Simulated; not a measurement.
# Charge state +4 of Ti_i (4-fold void) in TiO2 (Pbcn), part 2 of 2

Wanted: the geometry of Ti_i (4-fold void) at charge +4 in TiO2 (Pbcn), and the states that it brings. We take a cell of 96 host atoms with 1 Ti put in.

Plane-wave PAW DFT, r2SCAN; relaxation and single points of a defect supercell at fixed charge in a uniform background.

So far: Starting point; Geometry, r2SCAN.

### Step 3. Single point on the relaxed structure

Level of this step: plane-wave PAW DFT, r2SCAN; single point of a charged defect supercell on the structure relaxed with r2SCAN; PAW set soft_1.

The relaxed structure is kept and the sampling changed to a 2×2×2 shifted mesh. This run also reports how far each state near the gap is spread.

The sampling is now a 2×2×2 shifted mesh.

Input file qp4.point/input.yaml:

```yaml
crystal:
  checkpoint: "../qp4.relax.run"
  host: checkpoint
total_charge: 4
basis:
  ecutwfc: 500
  xc_grid: 2
hamiltonian:
  xc: r2scan
  pseudopotentials: { kind: paw, paw: { folder: soft_1 } }
kpoints:
  mp_grid: { grid: [2, 2, 2], shift: [0.5, 0.5, 0.5] }
scf:
  occupations: { method: fermi_dirac, width: 0.01 }
  max_iter: 60
output:
  forces: true
  eigenvalues: true
  charged_corrections:
    epsilon: [8.12, 6.56, 7.66]
    static_epsilon: [96.87, 32.6, 88.33]
    defect_position: [0.312369, 0.062218, 0.378465]
  eigenstates: { localisation: true }
  populations: true
  band_densities: [{ bands: [v1, v1] }, { bands: [c1, c1] }]
  write_density: true
  write_potential: true
  volumetric_format: npy
  elf: true
checkpoint:
  read: "../qp4.relax.run"
  write: "../qp4.point.run"
  compress: false
  write_wavefunctions: false
  write_every: 100000
```

On the command line:

```sh
> dft run input.yaml --threads 5 --pin off --max-ram 37683MiB --backend cuda --events-out ev --progress --plain --runs-dir out
```

Numbers of over 12 decimals in the logs are rounded to 6 here.

Output:

```text
[...]
crystal.checkpoint: the structure is that of <dir>, a `relax` run, at its step 7: its result, under r2scan at a charge of 4 e; 97 atoms read, 0 with a starting moment; crystal.structure_sha256 for this input is
[...]
GPU FFT provider: cuFFT
GPU libraries: cuBLAS 13.8.2, cuFFT 12.4.0, cuSOLVER 12.3.4
Crystal: 97 atoms, lattice volume = 981.528 Å³
Basis set: ecut = 500 eV, 24899 PW (Γ), exchange–correlation on 144×162×144 points (8 copies of the dense FFT grid, shifted against one another)
Bands: 485, of which v1, the nominal top of the filled ones, is band 388 counted from 1 (387 counted from 0)
Symmetry: 1 space group operations
[...]
k-points: 4 of 8 (time reversal used)
[...]
Stability of the state it starts from, as read at its close in the unpolarized treatment: not read negative (Ritz values of 1 − χ₀K, real part plus size of imaginary part, from 1.0 to 1.3, by its mixing steps under no symmetry)
[...]
GPU buffer pool allocated for 419904 grid points (all kernels)
[...]
SCF iter   6: F=-119234.089466 eV  HF=-119234.089466 eV  |F-HF|=3.35e-8  |Δ(HF+E_count)|=   1.78e-8  Δρ=2.07e-6  dr2=5.13e-8  dr2_τ=4.12e-9  ethr=1.29e-11  ⟨swp⟩=9.0  Hψ=14136  notcnv=0
SCF 1 converged in 6 iterations: F = -119234.089466 eV  dr2 = 5.13e-8
[...]
SCF converged after 6 iterations
Free energy (F): -119234.089466 eV
[...]
Internal energy: -119234.089466 eV  (E = F + TS)
E sigma→0 (E₀):  -119234.089466 eV
Fermi energy:    10.178804 eV
[...]
--- Forces (eV/Å), atoms counted from 1 ---
  atom   1  Ti    -0.00202553    -0.00854487     0.00019561
  atom   2  Ti     0.00584480    -0.00716575    -0.00181183
  atom   3  Ti     0.00669571     0.01504775     0.00858582
  [... 5 atoms left out ...]
  atom   9  O      0.00899113    -0.00720200    -0.00844007
  atom  10  O      0.00001660    -0.00245628     0.00479094
  [... 1 atom left out ...]
  atom  12  O      0.00352467    -0.00354715    -0.00095936
  [... 2 atoms left out ...]
  atom  15  Ti     0.00696424     0.01899954     0.00617060
  [... 7 atoms left out ...]
  atom  23  O     -0.01064230    -0.00437642    -0.00101933
  [... 6 atoms left out ...]
  atom  30  O      0.01403974    -0.00167609     0.00287669
  atom  31  O     -0.00654435     0.00340207     0.00678256
  [... 20 atoms left out ...]
  atom  52  Ti    -0.01061051     0.01355870    -0.00102785
  [... 44 atoms left out ...]
  atom  97  Ti     0.00044879    -0.00539846    -0.01501408
  max |Σ_I F_I| component: 5.09e-3 eV/Å
[...]
F Makov-Payne    = n/a  (the rows are of the electrons' constant alone; dft place-levels tells what screens the charge)
[...]
--- Band table (eV) ---
[...]
[... further k-points left out ...]
--- Löwdin populations: 97 sites ---
  site symbol       q [e]
     0     Ti     10.4753
     1     Ti     10.4652
     2     Ti     10.4885
  [... 5 atoms left out ...]
     8      O      6.7444
     9      O      6.7407
  [... 1 atom left out ...]
    11      O      6.7439
  [... 2 atoms left out ...]
    14     Ti     10.4888
  [... 7 atoms left out ...]
    22      O      6.7403
  [... 6 atoms left out ...]
    29      O      6.7257
    30      O      6.7259
  [... 20 atoms left out ...]
    51     Ti     10.5280
  [... 44 atoms left out ...]
    96     Ti     10.6605
  spilling = 0.003136 (of n_electrons = 776.000000)
--- Band densities, each state counted as filled ---
  window                                       electrons  max residual (eV)  cut levels
  bands: [v1, v1]                               2.000000             4.6e-9           0
  bands: [c1, c1]                               2.000000             9.4e-5           0
```

Run time: 10 s. Hardware: 1 × NVIDIA H100 80GB HBM3 with 5 threads of AMD EPYC 7R13 (Zen 3), shared host; peak memory 2.9 GiB.

Reading the cycles: dr2 is the Hartree energy of the density residual (eV), the measure of convergence; HF is the Harris–Foulkes estimate of the energy, which meets the free energy F at convergence.

Under r2SCAN at a 2×2×2 shifted mesh the largest force component on this structure is 0.02 eV/Å.

From eigenstates.tsv, first k-point; energies on the run's zero. The participation number counts the atoms that a state is spread over, of 97; bands count from 0.

```
spin  band  energy (eV)  occupation  participation  largest share on  share
both   382        8.561        2.00           45.2               O53   0.06
both   383        8.574        2.00           44.6                O8   0.05
both   384        8.586        2.00           45.3               O41   0.05
both   385        8.624        2.00           40.9               O84   0.05
both   386        8.663        2.00           31.5                O6   0.06
both   387        8.708        2.00           47.7               O83   0.04
both   388       11.645        0.00           16.3              Ti97   0.19
both   389       11.861        0.00           18.7              Ti97   0.14
both   390       11.952        0.00           32.7              Ti25   0.09
both   391       12.007        0.00           32.6              Ti85   0.08
both   392       12.019        0.00           28.0              Ti73   0.11
```

Under r2SCAN at the first k-point of a 2×2×2 shifted mesh, the highest filled state is spread over 48 of 97 atoms, and the lowest empty one, 2.94 eV above it, is spread over 16 of 97 atoms.

Löwdin populations of the atoms near the centre, and their excess over far atoms of the same element, which can also hold differences between inequivalent host sites (the log counts sites from 0):

```
atom  distance from the centre (Å)  electrons  excess
Ti97                          0.57     10.661   0.192
  O9                          1.62      6.744   0.066
 O23                          1.62      6.740   0.062
 O31                          1.72      6.726   0.047
Ti52                          2.10     10.528   0.060
 O12                          2.20      6.744   0.065
 O30                          2.33      6.726   0.047
 O10                          2.34      6.741   0.062
```

Smooth density of the highest filled band in the ac plane at fractional y = 0.062, through the centre, with atoms of Ti and O within 0.45 Å of it.

Ten steps, logarithmic in the rise over the least value, from '0' (0.00 × 1e-2 Å⁻³) to '9' (2.28 × 1e-2 Å⁻³), each cell a mean:
```
1111101244111111110134311
2211100011112211100011111
3210000000123310000000012
2100000000123211100000112
1012210011111112321001111
2346631111101345652111111
3699742111002589863111101
3687531100002588642100001
1342010000000344110001100
0010000123430011000135542
1000001357752000000257874
2000001367752000000246764
1000000233221111100112332
0000023210001331100000122
1000034300001431000000134
2000034300001331000000134
1111212100000121110001123
1355531000001355331001100
2588741000001478752100000
1465420000000367752000000
0121000001220022220000221
1000001224653000000122664
2000012468974100001358996
2011112478753111111358864
```
Columns run along a (9.1 Å), rows up along c (9.8 Å). Atoms in or near the plane, at fractional coordinates: Ti at (0.96, 0.38), O at (0.12, 0.22), O at (0.39, 0.04), Ti at (0.00, 0.87), O at (0.12, 0.71), O at (0.38, 0.53), Ti at (0.54, 0.37), O at (0.62, 0.21), O at (0.89, 0.04), Ti at (0.50, 0.88), O at (0.61, 0.71), O at (0.88, 0.54), Ti at (0.25, 0.38).

Smooth density of the lowest empty band in the ac plane at fractional y = 0.062, through the centre, with atoms of Ti and O within 0.45 Å of it.

Ten steps, logarithmic in the rise over the least value, from '_' (0.00 Å⁻³) to '@' (0.31 Å⁻³), each cell a mean:
```
__________________________________________________
::____________________....______________________..
::..__________________..::::..________________..::
::::____________________::::__________________....
________________________..________________________
__________________________________________________
____________......________________________________
____________..::::..______________________________
____________..::--::..________________....________
______________..--==..________________..::::..::..
________________==++--::..____________..--======..
____________..__..==++==::....__________....----__
..__........==::__..::....::::____________....__::
::--==++****##++++==------++==......____..::----++
****++##@@@@@@@@@@##++**##****++--::____::--++****
++++++**##%%%%%%%%**++++++**++++--::____..::--++**
......::::::++--==--::....--::..::..__________--==
::::==--__..::..____________..::______________..::
::--++==--__________________--==--::..__________..
__....====..______________..--------....__________
____..----::________________..__......____________
____..::::::..____________________________________
______....::..____..______________________________
__________..______________________________________
```
Columns run along a (9.1 Å), rows up along c (9.8 Å). Atoms in or near the plane, at fractional coordinates: Ti at (0.96, 0.38), O at (0.12, 0.22), O at (0.39, 0.04), Ti at (0.00, 0.87), O at (0.12, 0.71), O at (0.38, 0.53), Ti at (0.54, 0.37), O at (0.62, 0.21), O at (0.89, 0.04), Ti at (0.50, 0.88), O at (0.61, 0.71), O at (0.88, 0.54), Ti at (0.25, 0.38).

Valence density in the ac plane at fractional y = 0.062, through the centre, with atoms of Ti and O within 0.45 Å of it. It is the smooth field of the valence electrons, not physical close to the nuclei.

Values in units of 1e0 e/Å³, 13 rows by 16 columns, each cell a mean:
```
1.5 0.3 0.1 0.1 0.1 0.4 0.9 1.3 1.6 0.4 0.1 0.1 0.1 0.4 0.8 1.3
7.0 1.3 0.1 0.0 0.0 0.1 0.4 4.7 7.1 1.3 0.1 0.0 0.0 0.1 0.4 4.8
1.7 1.0 0.7 0.2 0.1 0.1 0.2 1.0 1.6 1.0 0.7 0.2 0.1 0.1 0.2 1.0
0.6 4.4 4.6 0.8 0.1 0.1 0.1 0.1 0.7 4.6 4.4 0.7 0.1 0.1 0.1 0.1
0.3 1.4 1.6 0.4 0.1 0.2 0.3 0.1 0.3 1.6 1.6 0.4 0.2 0.4 0.5 0.2
0.1 0.1 0.1 0.1 0.3 2.3 4.2 1.0 0.1 0.1 0.1 0.1 0.4 2.8 5.1 1.2
0.2 0.1 0.2 0.2 0.5 2.2 3.8 1.0 0.3 0.2 0.1 0.1 0.2 1.5 2.9 1.0
2.1 0.2 0.4 3.8 5.6 1.3 0.4 0.8 4.3 3.0 0.3 0.1 0.1 0.2 1.7 5.2
1.9 0.4 0.6 3.8 5.5 1.1 0.2 0.8 4.7 3.3 0.4 0.1 0.0 0.1 1.5 4.7
0.5 2.8 3.5 0.9 0.3 0.2 0.1 0.1 0.5 2.2 2.5 0.5 0.1 0.1 0.2 0.2
0.4 2.9 3.6 0.7 0.1 0.1 0.1 0.1 0.4 3.5 4.5 0.9 0.1 0.1 0.1 0.1
0.1 0.2 0.3 0.2 0.2 1.0 2.0 0.6 0.2 0.4 0.5 0.2 0.2 1.0 2.1 0.7
0.2 0.1 0.1 0.1 0.3 2.7 5.8 1.6 0.2 0.1 0.1 0.1 0.3 2.5 5.9 1.8
```
Columns run along a (9.1 Å), rows up along c (9.8 Å). Atoms in or near the plane, at fractional coordinates: Ti at (0.96, 0.38), O at (0.12, 0.22), O at (0.39, 0.04), Ti at (0.00, 0.87), O at (0.12, 0.71), O at (0.38, 0.53), Ti at (0.54, 0.37), O at (0.62, 0.21), O at (0.89, 0.04), Ti at (0.50, 0.88), O at (0.61, 0.71), O at (0.88, 0.54), Ti at (0.25, 0.38).

From the caveats of place-levels on the r2SCAN run of this state at a 2×2×2 shifted mesh, each cut to its opening words:

- charge +4: it parts from the run at its places by a charge that spreads by about 3.6 Å along one vector (1.9 Å or more is wide), by its potential at epsilon [8.12, 6.56, [...]
- charge +4: its displacements don't fall off away from the defect: farther atoms stand 0.023 Å off the host's places

### Step 4. Outcome

```
charge                                                                 : +4
total moment                                                           : none, the run has no spin polarisation
energy gained in the first finished relaxation of this state as set up : 15.92 eV, from the start as set up
largest displacement from the places given at the start                : 0.58 Å
neighbours of Ti97                                                     : O 1.88, O 1.88, O 1.94, O 1.94, O 1.95, O 1.95 Å
highest filled state at the first k-point                              : spread over 48 of 97 atoms
lowest empty state at the first k-point                                : 2.94 eV above it, spread over 16 of 97 atoms
```

**Reading.** At charge +4 the cell relaxes by 15.92 eV from its start (a figure that depends in part on that start) in its first finished relaxation; after the last one (r2SCAN) atoms stand up to 0.58 Å from the places given at the start; at the first k-point the highest filled state is spread over 48 of 97 atoms and the lowest empty one lies 2.94 eV above it. place-levels (r2SCAN) holds charge +4 at 0 μB, and puts (+4/+3) at 2.62 eV above the valence top, with a gap of 3.05 eV. The energy fell by 15.915 eV from the randomly displaced start; against the sites as typed, Ti97 ends farthest off, by 0.58 Å, once the mean shift is taken out. Against a neutral run at the same places, place-levels reads the difference in charge as wide (3.59 Å where it is widest against the cell, wide from 1.91 Å); the carrier so read can be that of either run. What this leaves open: r2SCAN makes the gap too small and tends to spread out bound carriers.

[Logs are printed without paths, hosts, clocks, repeated set-up lines and the standing remarks that a program may print on its own settings, such as how far it seeks lower states.]

[Hosts, paths, dates, database ids (printed as entryN), source tags and the programs' standing remarks are cut or masked in the printed files.]

[A defect's name tells the site on which it was built; relaxed atoms can leave that site.]

[For some hosts the program warned that the k-mesh of the response run may be too coarse for force constants and the static dielectric constant; such warnings are not shown here.]
